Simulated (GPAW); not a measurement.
# Nb2N (P-3m1): the Nb L₃ absorption edge, part 3 of 3

What does one-electron theory with a core hole give for the Nb L₃ edge of Nb2N (P-3m1)?

GPAW 26.7.0; X-ray absorption from dipole matrix elements to empty bands, plane-wave PAW LDA.

So far. Step 3 (Spectrum without a core hole, Nb atom 1): Main maxima below 30 eV (height): 2.8 eV (2.98), 12.8 eV (0.62), 20.8 eV (0.52) and 27.6 eV (0.54). At an L edge the dipole rule selects empty d (and weakly s) states on the absorber, and the strong line at the onset measures the empty part of its d band. Step 5 (Spectrum with XCH, Nb atom 1): Main maxima below 30 eV (height): 1.4 eV (3.46), 12.4 eV (0.61) and 27.4 eV (0.55). 

### Step 7. Spectrum with XCH, Nb atom 1

A smaller cell brings the holes closer; here they are 3.2 Å apart.

Changed against the first core-hole run: supercell atoms from 24 to 6; the field's mesh follows (3×3×3 to 6×6×2).

The input, xas.py:

```python
import numpy as np
from ase import Atoms
from ase.parallel import parprint, paropen
from gpaw import GPAW, PW, FermiDirac, Mixer, MixerDif, setup_paths
from gpaw.test import gen
setup_paths.insert(0, '.')
gen('Nb', name='fch2p', xcname='LDA', corehole=(2, 1, 1), write_xml=True)
from gpaw.mpi import world
world.barrier()

atoms = Atoms('Nb4N2',
    cell=[[1.57871003, -2.73440598, 0],
     [-1.57871003, -2.73440598, 0],
     [0, 0, -9.713386]],
    scaled_positions=[[0.66666667, 0.66666667, 0.62621],
     [0.66666667, 0.66666667, 0.12621],
     [0.33333333, 0.33333333, 0.87379],
     [0.33333333, 0.33333333, 0.37379],
     [0, 0, 0.75],
     [0, 0, 0.25]],
    pbc=True)
atoms.calc = calc = GPAW(legacy_gpaw=True, mode=PW(500), xc='LDA', setups={0: 'fch2p'},
    kpts={'size': (6, 6, 2), 'gamma': True}, occupations=FermiDirac(0.1),
    charge=-1, mixer=Mixer(0.1, 5, 50), maxiter=150,
    convergence={'density': 0.0001}, txt='scf.txt')
energy = atoms.get_potential_energy() + calc.get_reference_energy()
ef = calc.get_fermi_level()
out = dict(energy=energy, fermi=ef, forces=atoms.get_forces().tolist())
parprint(f'all-electron energy {energy:.4f} eV, Fermi level {ef:.4f} eV')
ev = np.array([[calc.get_eigenvalues(k, s) for k in range(len(calc.get_ibz_k_points()))] for s in range(calc.get_number_of_spins())])
out['homo'], out['lumo'], out['counts'] = ev[ev < ef].max(), ev[ev > ef].min(), sorted(set((ev < ef).sum((0, 2)).tolist()))
out['filled'] = (ev[:, 0] < ef).sum(1).tolist()

from ase.units import Ha
from gpaw.xas import dipole_matrix_elements
nb = int(calc.get_number_of_electrons() / 2) + 73
top, nb = nb, nb + 8 + nb // 12
nscf = calc.fixed_density(kpts={'size': (6, 6, 2), 'gamma': True}, nbands=nb,
    convergence={'bands': top, 'eigenstates': 1e-5}, maxiter=60, txt='nscf.txt')
cell = atoms.cell.array
ops = [cell.T @ U.T @ np.linalg.inv(cell.T) for U in nscf.wfs.kd.symmetry.op_scc]
E = np.arange(-6, 34, 0.1)
fwhm = np.interp(E, [4, 25], [1.66, 3.5])
Y, X, zero, highest = 0, 0, 1e9, 1e9
for spin in range(nscf.get_number_of_spins()):
    wfs = nscf.wfs
    A = dipole_matrix_elements(wfs.setups[0])
    eps = np.zeros((wfs.kd.nibzkpts, nb))
    d = np.zeros((3, A.shape[1], wfs.kd.nibzkpts, nb), complex)
    for kpt in wfs.kpt_u:
        if kpt.s == spin and 0 in kpt.P_ani:
            eps[kpt.k] = kpt.eps_n * Ha
            d[:, :, kpt.k] = (kpt.weight * wfs.nspins / 2) ** 0.5 * np.inner(A, kpt.P_ani[0])
    world.sum(eps)
    world.sum(d)
    T = np.einsum('amkn,bmkn->abkn', d, d.conj()).real
    T = sum(np.einsum('ai,ijkn,bj->abkn', R, T, R) for R in ops) / len(ops)
    empty = eps > ef
    zero, highest = min(zero, eps[empty].min()), min(highest, eps[:, top - 1].min())
    lines = [(eps, T, empty)] if spin == 0 else lines + [(eps, T, empty)]
for eps, T, empty in lines:
    f = np.einsum('aakn->akn', T).reshape(3, -1)
    x = eps.ravel() - zero
    w = np.interp(x, E, fwhm) / 2.35482
    g = np.exp(-0.5 * ((E[:, None] - x) / w) ** 2) / (w * (2 * np.pi) ** 0.5)
    Y = Y + (f * empty.ravel()) @ g.T
    X = X + (f * ~empty.ravel()) @ g.T
out.update(E=E.round(2).tolist(), xas=Y.tolist(), xes=X.tolist(), zero=zero, valid=highest - zero, nk=len(eps), nb=nb)
for i in range(0, len(E), 10):
    parprint(f'{E[i]:7.2f}', *(f'{v:10.3e}' for v in Y[:, i]))
import json
with paropen('out.json', 'w') as f:
    json.dump(out, f)
```

The run is started by

```bash
$ OMP_NUM_THREADS=1 mpirun -n 4 gpaw python xas.py
```

Numbers of over 12 decimals in the logs are rounded to 6 here.

What it wrote:

```text
Input parameters:
  charge: -1
  convergence: {density: 0.0001}
  kpts: {gamma: True,
         size: (6, 6, 2)}
  maxiter: 150
  mixer: {backend: pulay,
          beta: 0.1,
          method: separate,
          nmaxold: 5,
          weight: 50}
  mode: {ecut: 500.0,
         name: pw}
  occupations: {fixmagmom: False,
                name: fermi-dirac,
                width: 0.1}
  setups: {0: fch2p}

Initialize ...

[...]
*d    :     0.513902
--------------------------------

Diagonalizing with gridspacing h=0.050

state   all-electron     PAW
-------------------------------
4s:      -2.669033    -2.669484
4p:      -1.758002    -1.758878
4d:      -0.486098    -0.486625
*f:                   -0.027948
-------------------------------
all-electron energy -415801.6298 eV, Fermi level 11.7929 eV
[...]
32.00  6.459e-06  6.459e-06  6.627e-06
  33.00  6.801e-06  6.801e-06  7.250e-06
[key lines of the parts left out:]
Converged after 25 iterations.
Dipole moment: (-0.000000, 0.176243, -0.035661) |e|*Ang
Free energy:    -76.479847
Fermi level: 11.79295
```

Wall time 58 s (4 MPI ranks of Arm Neoverse V2, shared host); peak memory 0.29 GiB; 3.9 min of CPU time.

These settings depart from the first run's and aren't meant as converged.

The scaled spectrum changes by 13 % r.m.s. The highest intensity below 24 eV goes from 1.4 eV (3.46) to 1.6 eV (3.75).

| E (eV) | first run | this run |
| --- | --- | --- |
| -2.0 | 0.01 | 0.01 |
| -0.5 | 0.69 | 0.86 |
| 1.0 | 3.27 | 3.57 |
| 2.5 | 3.03 | 3.18 |
| 4.0 | 1.81 | 1.30 |
| 5.5 | 0.73 | 0.61 |
| 7.0 | 0.40 | 0.51 |
| 8.5 | 0.40 | 0.39 |
| 10.0 | 0.42 | 0.45 |
| 11.5 | 0.58 | 0.62 |
| 13.0 | 0.60 | 0.58 |
| 14.5 | 0.52 | 0.50 |
| 16.0 | 0.44 | 0.43 |
| 17.5 | 0.43 | 0.45 |
| 19.0 | 0.48 | 0.49 |
| 20.5 | 0.51 | 0.52 |
| 22.0 | 0.51 | 0.52 |
| 23.5 | 0.49 | 0.49 |
| 25.0 | 0.48 | 0.49 |
| 26.5 | 0.53 | 0.54 |
| 28.0 | 0.54 | 0.52 |
| 29.5 | 0.45 | 0.44 |
| 31.0 | 0.38 | 0.38 |

### Step 8. With and without the hole

Both curves are counted from their own zero, so only the shift of weight within the empty states shows.

| E (eV) | no hole | XCH |
| --- | --- | --- |
| -2.0 | 0.00 | 0.01 |
| -1.0 | 0.10 | 0.21 |
| 0.0 | 0.79 | 1.55 |
| 1.0 | 1.95 | 3.27 |
| 2.0 | 2.73 | 3.30 |
| 3.0 | 2.97 | 2.71 |
| 4.0 | 2.45 | 1.81 |
| 5.0 | 1.57 | 1.01 |
| 6.0 | 0.88 | 0.53 |
| 7.0 | 0.56 | 0.40 |
| 8.0 | 0.53 | 0.42 |
| 9.0 | 0.47 | 0.38 |
| 10.0 | 0.45 | 0.42 |
| 11.0 | 0.53 | 0.54 |
| 12.0 | 0.61 | 0.60 |
| 13.0 | 0.62 | 0.60 |
| 14.0 | 0.59 | 0.56 |
| 15.0 | 0.52 | 0.49 |
| 16.0 | 0.44 | 0.44 |
| 17.0 | 0.41 | 0.43 |
| 18.0 | 0.44 | 0.44 |
| 19.0 | 0.48 | 0.48 |
| 20.0 | 0.51 | 0.51 |
| 21.0 | 0.52 | 0.51 |
| 22.0 | 0.51 | 0.51 |
| 23.0 | 0.50 | 0.50 |
| 24.0 | 0.47 | 0.48 |
| 25.0 | 0.46 | 0.48 |
| 26.0 | 0.49 | 0.51 |
| 27.0 | 0.53 | 0.54 |
| 28.0 | 0.53 | 0.54 |
| 29.0 | 0.49 | 0.49 |
| 30.0 | 0.43 | 0.42 |
| 31.0 | 0.39 | 0.38 |
| 32.0 | 0.37 | 0.38 |

With each curve scaled to its own mean, the area from −2 to 6 eV with the hole is 14.1 against 13.0, and the centre of weight from −1 to 20 eV moves by -0.6 eV (first and strongest maxima below 20 eV: 2.8 eV (2.98) and 12.8 eV (0.62) without the hole, 1.4 eV (3.46) and 12.4 eV (0.61) with it); the shape changes all the same, by 32 % r.m.s.

### Step 9. Results

```json
{
 "absorber and edge": "Nb L₃, atom 1 of the ground-state input (counted from 1)",
 "surroundings": "3 N at 2.18 Å (pyramidal, site symmetry 3m)",
 "highest intensity below 24 eV": "1.4 eV above the zero, height 3.46"
}
```

**Reading.** The Nb L₃ edge of atom 1, with 3 N at 2.18 Å (pyramidal, site symmetry 3m), has its highest intensity of the first 24 eV at 1.4 eV above the zero, 3.5 times the mean level of the first 20 eV (Gaussian full width 1.66 eV up to 4 eV, rising linearly to 3.5 eV at 25 eV). With each curve scaled to its own mean, the area from −2 to 6 eV with the hole is 14.1 against 13.0, and the centre of weight from −1 to 20 eV moves by -0.6 eV (first and strongest maxima below 20 eV: 2.8 eV (2.98) and 12.8 eV (0.62) without the hole, 1.4 eV (3.46) and 12.4 eV (0.61) with it); the shape changes all the same, by 32 % r.m.s. A cell with holes 3.2 Å apart changes the curve by 13 % r.m.s. (10 % after the best shift). 1 further run of this session is left out of this account as redundant. Only the L₃ part is meant: spin–orbit coupling of the core level isn't computed and the L₂ copy isn't added. The script folds with a Gaussian, whereas the core hole's own line is a Lorentzian, so the onset is too steep and the first peak too high. The mesh is coarse (0.33 Å⁻¹ between points), so small maxima may be mesh ripples. The structure is a computed Materials Project entry and may be a hypothetical form.

[Banner, clock and machine lines of the logs are left out without a mark of their own.]

[Logs are printed without paths, hosts, clocks, repeated set-up lines and the standing remarks that a program may print on its own settings, such as how far it seeks lower states.]

[Hosts, paths, dates, database ids (printed as entryN), source tags and the programs' standing remarks are cut or masked in the printed files.]

[Lists of maxima count a maximum above −3 eV only where it reaches 4 % of the highest in the window and stands out from its surroundings by 2 % of it (1.5 % where it reaches 55 %); shoulders and weaker maxima are passed over, and of the rest the first, up to two pre-edge ones and the few strongest are named.]
